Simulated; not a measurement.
# Na2WO4 (Fd-3m): Re_W, q = −1, part 2 of 2

Wanted: the geometry of Re_W at charge −1 in Na2WO4 (Fd-3m), and the states that it brings. We take a cell of 56 host atoms with 1 W taken out and 1 Re put in.

Plane-wave PAW DFT, PBEsol; relaxation and single points of a defect supercell at fixed charge in a uniform background.

So far: Starting point; Relaxation, PBEsol.

### Step 3. Single point

Level of this step: plane-wave PAW DFT, PBEsol; single point of a charged defect supercell on the structure relaxed with PBEsol.

This run also reports how far each state near the gap is spread, and the spin density at the nuclei.

qm1_M2.point/input.yaml reads:

```yaml
crystal:
  checkpoint: "../qm1_M2.relax.run"
  host: checkpoint
total_charge: -1
basis:
  ecutwfc: 420
  xc_grid: 2
hamiltonian:
  xc: pbesol
kpoints:
  mp_grid: { grid: [1, 1, 1] }
magnetization:
  spin_polarized: true
  initial_magnetization: 2
  spin_locking: { lock_magnetization: hard }
scf:
  occupations: { method: fermi_dirac, width: 0.01 }
  max_iter: 60
output:
  forces: true
  eigenvalues: true
  charged_corrections:
    epsilon: 2.87
    static_epsilon: 6.09
    defect_position: [0.5, 0.5, 0.5]
  eigenstates: { localisation: true }
  populations: true
  efg: {}
  band_densities: [{ bands: [v1, v1] }, { bands: [c1, c1] }]
  write_density: true
  write_potential: true
  volumetric_format: npy
checkpoint:
  read: "../qm1_M2.relax.run"
  write: "../qm1_M2.point.run"
  compress: false
  write_wavefunctions: false
  write_every: 100000
```

Command:

```bash
> dft run input.yaml --threads 4 --pin off --max-ram 6594MiB --backend cpu --events-out ev --progress --plain --runs-dir out
```

Numbers of over 12 decimals in the logs are rounded to 6 here.

Log:

```text
[...]
crystal.checkpoint: the structure is that of <dir>, a `relax` run, at its step 8: its result, under pbesol at a charge of -1 e; 56 atoms read, 1 with a starting moment; crystal.structure_sha256 for this input is
W, Re: output.efg is read without spin–orbit coupling, which moves field gradients at and beside such atoms by some per cent and up to a factor of two; PAW files take it under magnetization.noncollinear and magnetization.spin_orbit
[...]
Crystal: 56 atoms, lattice volume = 755.835 Å³
Basis set: ecut = 420 eV, 14771 PW (Γ), exchange–correlation on 128×128×128 points (8 copies of the dense FFT grid, shifted against one another)
Bands: 282, of which v1, the nominal top of the filled ones, is band 225 counted from 1 (224 counted from 0)
Symmetry: 1 space group operations
[...]
k-points: 1
[...]
Stability of the state it starts from, as read at its close in the collinear treatment: not read negative (Ritz values of 1 − χ₀K, real part plus size of imaginary part, from 1.0 to 1.1, by its mixing steps under no symmetry); [...]
Starting moments: Σ|m| = 2 μB on 1 of 56 sites; this step starts from the density that it was given
[...]
iter 1 solved again at ethr=7.36e-12 eV; its pass at ethr=3.10e-3 eV (dr2=3.31e-8 eV) is discarded
[...]
SCF iter   2: F=-124121.491091 eV  HF=-124121.491091 eV  |F-HF|=1.39e-8  |Δ(HF+E_count)|=   8.29e-9  Δρ=8.08e-7 (↑8.08e-7 ↓7.56e-7)  dr2=1.78e-8  dr2_m=9.84e-10  M=2.000 μB ∫|m|=2.068 μB  ethr=7.36e-12  ⟨swp⟩=6.0  Hψ=2446  notcnv=0
SCF 1 converged in 2 iterations: F = -124121.491091 eV  dr2 = 1.78e-8
[...]
SCF converged after 2 iterations
Magnetization: 2.0000 μB (226.0000 up, 224.0000 down)
Absolute magnetization: 2.0721 μB (∫|ρ↑−ρ↓|, with the PAW one-centre terms)
[...]
Per-site moments (μB) at R_I (Å): [(0.00277106, 0.939532), (0.000352585, 0.981146), (0.00113135, 0.960630), [... 53 left out ...]
Free energy (F): -124121.491091 eV
[...]
Internal energy: -124121.491090 eV  (E = F + TS)
E sigma→0 (E₀):  -124121.491091 eV
Entropy (-TS):   -0.000000 eV (-0.000 meV/atom)
Fermi energy:    9.164479 (↑ 9.169614, ↓ 7.166548) eV
[...]
--- Forces (eV/Å), atoms counted from 1 ---
  atom   1  Na     0.00086334    -0.00242474    -0.00057432
  atom   2  Na     0.00017176    -0.00012326     0.00202220
  atom   3  Na    -0.00274966    -0.00135152     0.00298511
  [... 1 atom left out ...]
  atom   5  Na     0.00111299     0.00121451    -0.00145897
  atom   6  Na     0.00046789     0.00151921     0.00364145
  [... 2 atoms left out ...]
  atom   9  Na     0.00154759    -0.00060110    -0.00338609
  [... 6 atoms left out ...]
  atom  16  Na    -0.00286415     0.00245541    -0.00218273
  [... 7 atoms left out ...]
  atom  24  Re    -0.00054873     0.00322888    -0.00214889
  [... 17 atoms left out ...]
  atom  42  O     -0.00227628    -0.00344934     0.00083213
  [... 4 atoms left out ...]
  atom  47  O      0.00110542     0.00196603     0.00067063
  [... 4 atoms left out ...]
  atom  52  O      0.00002200    -0.00439456     0.00014893
  atom  53  O     -0.00078301     0.00201063    -0.00050241
  [... 3 atoms left out ...]
  max |Σ_I F_I| component: 1.17e-5 eV/Å
--- PAW observables at the nuclei: V_zz in 10²¹ V/m², potentials from the cell's mean, atoms counted from 1 ---
  [... 4 lines on atoms farther from the defect left out ...]
  atom   3  Na V_zz =    +0.998373   η = 0.3600   by run symmetry: allowed
            electrostatic potential = -979.752232 V   contact ρ = 5876.051793 e/Å³   contact ρ_s (e/Å³): all electrons +0.041761, valence +0.041146
  [... 2 lines on atoms farther from the defect left out ...]
  atom   5  Na V_zz =    +1.003335   η = 0.3747   by run symmetry: allowed
[...]
atom   6  Na V_zz =    +0.998305   η = 0.3619   by run symmetry: allowed
[...]
atom   9  Na V_zz =    +0.997567   η = 0.3592   by run symmetry: allowed
[...]
atom  16  Na V_zz =    +0.997915   η = 0.3577   by run symmetry: allowed
[...]
atom  24  Re V_zz =    -5.181647   η = 0.1659   by run symmetry: allowed
[...]
atom  42  O  V_zz =    +5.996373   η = 0.0164   by run symmetry: allowed
[...]
atom  47  O  V_zz =    +6.010154   η = 0.0080   by run symmetry: allowed
[...]
atom  52  O  V_zz =    +6.018793   η = 0.0090   by run symmetry: allowed
[...]
atom  53  O  V_zz =    +5.991243   η = 0.0153   by run symmetry: allowed
[...]
--- Charged-cell corrections in eV (Makov–Payne, q = -1.000 e, ε = 2.870 of the electrons, 6.090 with the ions) ---
[...]
E_corr1          = +0.781392  (monopole, q²α_M/2εL)
  F Makov-Payne    = n/a  (the rows are of the electrons' constant alone; dft place-levels tells what screens the charge)
[...]
--- Band table (eV) ---
[...]
--- Löwdin populations: 56 sites ---
  site symbol       q [e]    m [muB]
     0     Na      8.2824     0.0133
     1     Na      8.2713     0.0022
     2     Na      8.2732     0.0023
  [... 1 atom left out ...]
     4     Na      8.2734     0.0024
     5     Na      8.2732     0.0023
  [... 2 atoms left out ...]
     8     Na      8.2732     0.0023
  [... 6 atoms left out ...]
    15     Na      8.2732     0.0023
  [... 7 atoms left out ...]
    23     Re     13.4295     1.2139
  [... 17 atoms left out ...]
    41      O      6.8381     0.1363
  [... 4 atoms left out ...]
    46      O      6.8383     0.1369
  [... 4 atoms left out ...]
    51      O      6.8384     0.1370
    52      O      6.8381     0.1362
  [... 3 atoms left out ...]
  spilling = 0.004739 (of n_electrons = 450.000000)
--- Band densities, each state counted as filled ---
  window                                       electrons  max residual (eV)  cut levels
  bands: [v1, v1]                    1.000000 + 1.000000             1.8e-5           0
  bands: [c1, c1]                    1.000000 + 1.000000             1.3e-5           0
```

Run time: 14 s. Hardware: 4 threads of Arm Neoverse V2, shared host; peak memory 1.4 GiB; 51 s of CPU time.

From eigenstates.tsv, first k-point; energies on the run's zero. The participation number counts the atoms that a state is spread over, of 56; bands count from 0.

```csv
spin,band,energy (eV),occupation,participation,largest share on,share
down,218,4.526,1.00,11.5,O47,0.14
down,219,4.597,1.00,10.3,O42,0.15
down,220,4.600,1.00,10.2,O53,0.15
down,221,4.985,1.00,5.0,O47,0.23
down,222,5.009,1.00,3.9,O53,0.35
down,223,5.014,1.00,3.8,O52,0.35
down,224,9.314,0.00,53.6,Re24,0.02
down,225,9.527,0.00,13.0,W23,0.22
down,226,9.533,0.00,11.9,W21,0.19
down,227,9.543,0.00,12.5,W17,0.15
down,228,9.544,0.00,12.5,W19,0.15
up,220,4.458,1.00,12.7,O47,0.14
up,221,4.748,1.00,5.4,O47,0.22
up,222,4.788,1.00,4.1,O53,0.34
up,223,4.792,1.00,4.0,O52,0.34
up,224,8.924,1.00,3.3,Re24,0.51
up,225,9.020,1.00,4.2,Re24,0.45
up,226,9.319,0.00,48.5,Re24,0.06
up,227,9.519,0.00,13.0,W23,0.22
up,228,9.523,0.00,10.7,W21,0.20
up,229,9.530,0.00,9.8,W23,0.20
up,230,9.538,0.00,12.5,W18,0.15
```

Under PBEsol at the zone centre alone, the highest filled state is spin up, spread over 4 of 56 atoms, and the lowest empty one, 0.29 eV above it, is spin down, spread over 54 of 56 atoms.

Löwdin populations of the atoms near the centre, and their excess over far atoms of the same element, which can also hold differences between inequivalent host sites (the log counts sites from 0):

```csv
atom,distance from the centre (Å),electrons,excess
Re24,0.00,13.429,-
O53,1.84,6.838,0.098
O42,1.84,6.838,0.098
O52,1.84,6.838,0.098
O47,1.84,6.838,0.098
Na9,3.71,8.273,0.002
Na5,3.71,8.273,0.002
Na6,3.71,8.273,0.002
```

The largest moments in the atoms' spheres: Re24 0.66, O52 0.10, O47 0.10, O42 0.10, O53 0.10, W23 0.01 μB.

Isotropic hyperfine couplings from the contact spin densities (Fermi contact term with core polarisation, no dipolar part), the largest:

```csv
atom,isotope,distance from the centre (Å),contact spin density (e/Å³),A (MHz)
Re24,187Re,0.00,-3.65,-278.6
Na8,23Na,3.75,0.179,15.7
Na11,23Na,3.75,0.179,15.7
Na14,23Na,3.74,0.178,15.6
Na1,23Na,3.74,0.178,15.6
O28,17O,3.81,0.158,-7.1
O39,17O,3.80,0.158,-7.1
O29,17O,3.80,0.157,-7.1
O34,17O,3.80,0.157,-7.1
W21,183W,6.44,0.468,6.5
```

Spin density in the ac plane at fractional y = 0.500, through the centre, with atoms of W and Re within 0.45 Å of it.

Ten even steps from '_' (0.00 e/Å³) to '@' (0.60 e/Å³), each cell a mean:
```
____________________________________________________
____________________________________________________
____________________________________________________
____________________________________________________
____________________________________________________
____________________________________________________
____________________________________________________
____________________________________________________
________________________....________________________
______________________..++##--______________________
____________________..--++%%==::____________________
____________________==%%++--####::__________________
____________________::++==++++==..__________________
______________________..**@@==..____________________
________________________::==..______________________
____________________________________________________
____________________________________________________
____________________________________________________
____________________________________________________
____________________________________________________
____________________________________________________
____________________________________________________
____________________________________________________
____________________________________________________
```
Columns run along a (9.1 Å), rows up along c (9.1 Å). Atoms in or near the plane, at fractional coordinates: W at (0.00, 0.00), Re at (0.50, 0.50).

Electrostatic potential energy in the ac plane at fractional y = 0.500, through the centre, with atoms of W and Re within 0.45 Å of it. With pseudopotentials it is smooth inside the atoms' cores, unlike the true potential.

Ten even steps from '_' (-48 eV) to '@' (12 eV), each cell a mean:
```
____--##@@@@@@@@@@@@@@@@@@@@@@@@@@@@@@@@@@@@%%**..__
..--**%%@@@@@@@@@@@@@@@@@@@@@@@@@@@@@@@@@@@@@@##++::
**##%%@@@@@@@@@@@@@@@@@@@@@@@@@@@@@@@@@@@@@@@@%%%%##
@@@@@@@@@@@@@@@@@@@@@@@@@@@@@@@@@@@@@@@@@@@@@@@@@@@@
@@@@@@@@@@@@@@@@@@@@@@@@@@@@@@@@@@@@@@@@@@@@@@@@@@@@
@@@@@@@@@@@@@@@@@@@@@@@@@@@@@@@@@@@@@@@@@@@@@@@@@@@@
@@@@@@@@@@@@@@@@@@@@@@@@@@@@@@@@@@@@@@@@@@@@@@@@@@@@
@@@@@@@@@@@@@@@@@@@@@@@@@@@@@@@@@@@@@@@@@@@@@@@@@@@@
@@@@@@@@@@@@@@@@@@@@@@@@%%%%%%@@@@@@@@@@@@@@@@@@@@@@
@@@@@@@@@@@@@@@@@@@@%%##++==++##@@@@@@@@@@@@@@@@@@@@
@@@@@@@@@@@@@@@@@@@@##--____..++%%@@@@@@@@@@@@@@@@@@
@@@@@@@@@@@@@@@@@@@@**..______--##@@@@@@@@@@@@@@@@@@
@@@@@@@@@@@@@@@@@@@@**..______--%%@@@@@@@@@@@@@@@@@@
@@@@@@@@@@@@@@@@@@@@%%++::..--**%%@@@@@@@@@@@@@@@@@@
@@@@@@@@@@@@@@@@@@@@@@%%####%%%%@@@@@@@@@@@@@@@@@@@@
@@@@@@@@@@@@@@@@@@@@@@@@@@@@@@@@@@@@@@@@@@@@@@@@@@@@
@@@@@@@@@@@@@@@@@@@@@@@@@@@@@@@@@@@@@@@@@@@@@@@@@@@@
@@@@@@@@@@@@@@@@@@@@@@@@@@@@@@@@@@@@@@@@@@@@@@@@@@@@
@@@@@@@@@@@@@@@@@@@@@@@@@@@@@@@@@@@@@@@@@@@@@@@@@@@@
@@@@@@@@@@@@@@@@@@@@@@@@@@@@@@@@@@@@@@@@@@@@@@@@@@@@
%%%%@@@@@@@@@@@@@@@@@@@@@@@@@@@@@@@@@@@@@@@@@@@@%%%%
==++##%%@@@@@@@@@@@@@@@@@@@@@@@@@@@@@@@@@@@@@@%%**==
__..++%%@@@@@@@@@@@@@@@@@@@@@@@@@@@@@@@@@@@@@@##--__
____::##@@@@@@@@@@@@@@@@@@@@@@@@@@@@@@@@@@@@%%++..__
```
Columns run along a (9.1 Å; values clipped at the 3rd and 97th percentile), rows up along c (9.1 Å). Atoms in or near the plane, at fractional coordinates: W at (0.00, 0.00), Re at (0.50, 0.50).

Valence density in the ac plane at fractional y = 0.500, through the centre, with atoms of W and Re within 0.45 Å of it. It is the smooth field of the valence electrons, not physical close to the nuclei.

Ten steps, logarithmic in the rise over the least value, from '0' (0.0 e/Å³) to '9' (6.7 e/Å³), each cell a mean:
```
99632100000000000000012589
87532100111000011100123467
44432100111100011110123344
22222100111100011110012222
11111000111000001100011111
00000000000000000000000000
00010000011100011100001000
00111100122211222210011110
00111101233333333211011110
00111001234567543311011110
00000001234799864210000000
00000000135899974210000000
00000000135899974210000000
00111001234678753210001100
00111101233445433211011110
00111101122222222210011110
00011000111111111110001100
00000000000000000000000000
00110000010000001000001110
12221100111100011110012221
33332100111100011110112333
65432100111100011110123456
98632100000000000000013478
99742100000000000000012589
```
Columns run along a (9.1 Å), rows up along c (9.1 Å). Atoms in or near the plane, at fractional coordinates: W at (0.00, 0.00), Re at (0.50, 0.50).

From the caveats of place-levels on the PBEsol run of this state at the zone centre alone, each cut to its opening words:

- charge −1 (2 μB): how wide its charge is, is not read beside other atoms or cores, and a band state would take no correction
- charge −1 (2 μB): its only k-point is the zone centre, where a defect's energies can be off by tenths of an eV or more
- charge −1 (2 μB): its displacements don't fall off away from the defect: farther atoms stand 0.024 Å off the host's places
- charge −1 (2 μB): flagged: stability check not made

### Step 4. Summary of results

| Item | Value |
| --- | --- |
| charge | −1 |
| total moment | 2.00 μB, locked in the input |
| energy over the lowest state of this charge, uncorrected | 0.29 eV |
| energy gained in the first finished relaxation of this state as set up | 1.64 eV, from the randomly displaced start |
| largest displacement from the ideal sites | 0.09 Å |
| neighbours of Re24 | O 1.84, O 1.84, O 1.84, O 1.84, Na 3.71, Na 3.71, Na 3.71, Na 3.71, Na 3.72, Na 3.72, Na 3.72, Na 3.72, Na 3.75, Na 3.75 Å |
| move of Re24 off its site | 0.00 Å |
| highest filled state at the first k-point | spin up, spread over 4 of 56 atoms |
| lowest empty state at the first k-point | 0.29 eV above it, spin down, spread over 54 of 56 atoms |

What this shows: At charge −1 the cell relaxes by 1.64 eV from its start (a figure that depends in part on that start) in its first finished relaxation; after the last one (PBEsol) atoms stand up to 0.09 Å from the ideal sites; at the first k-point the highest filled state is spread over 4 of 56 atoms and the lowest empty one lies 0.29 eV above it. place-levels (PBEsol) holds charge −1 at 0 μB (lowest) and 2 μB (0.28 eV over the lowest), and puts (0/−1) at 4.54 eV and (−1/−2) at 5.94 eV above the valence top, with a gap of 4.98 eV. Another run of this charge, with another spin or start, lies 0.29 eV lower under PBEsol at the zone centre alone, so this is not the ground state. The energy fell by 1.643 eV from the randomly displaced start; against the sites as typed, O47 ends farthest off, by 0.09 Å, once the mean shift is taken out. Keep in mind: sampling at the zone centre alone can move energies of charged and open-shell states by tenths of an eV or more in cells of this size; PBEsol makes the gap too small and tends to spread out bound carriers; spin–orbit coupling, which can matter with heavy atoms, is left out.

[Logs are printed without paths, hosts, clocks, repeated set-up lines and the standing remarks that a program may print on its own settings, such as how far it seeks lower states.]

[Hosts, paths, dates, database ids (printed as entryN), source tags and the programs' standing remarks are cut or masked in the printed files.]

[A defect's name tells the site on which it was built; relaxed atoms can leave that site.]

[For some hosts the program warned that the k-mesh of the response run may be too coarse for force constants and the static dielectric constant; such warnings are not shown here.]
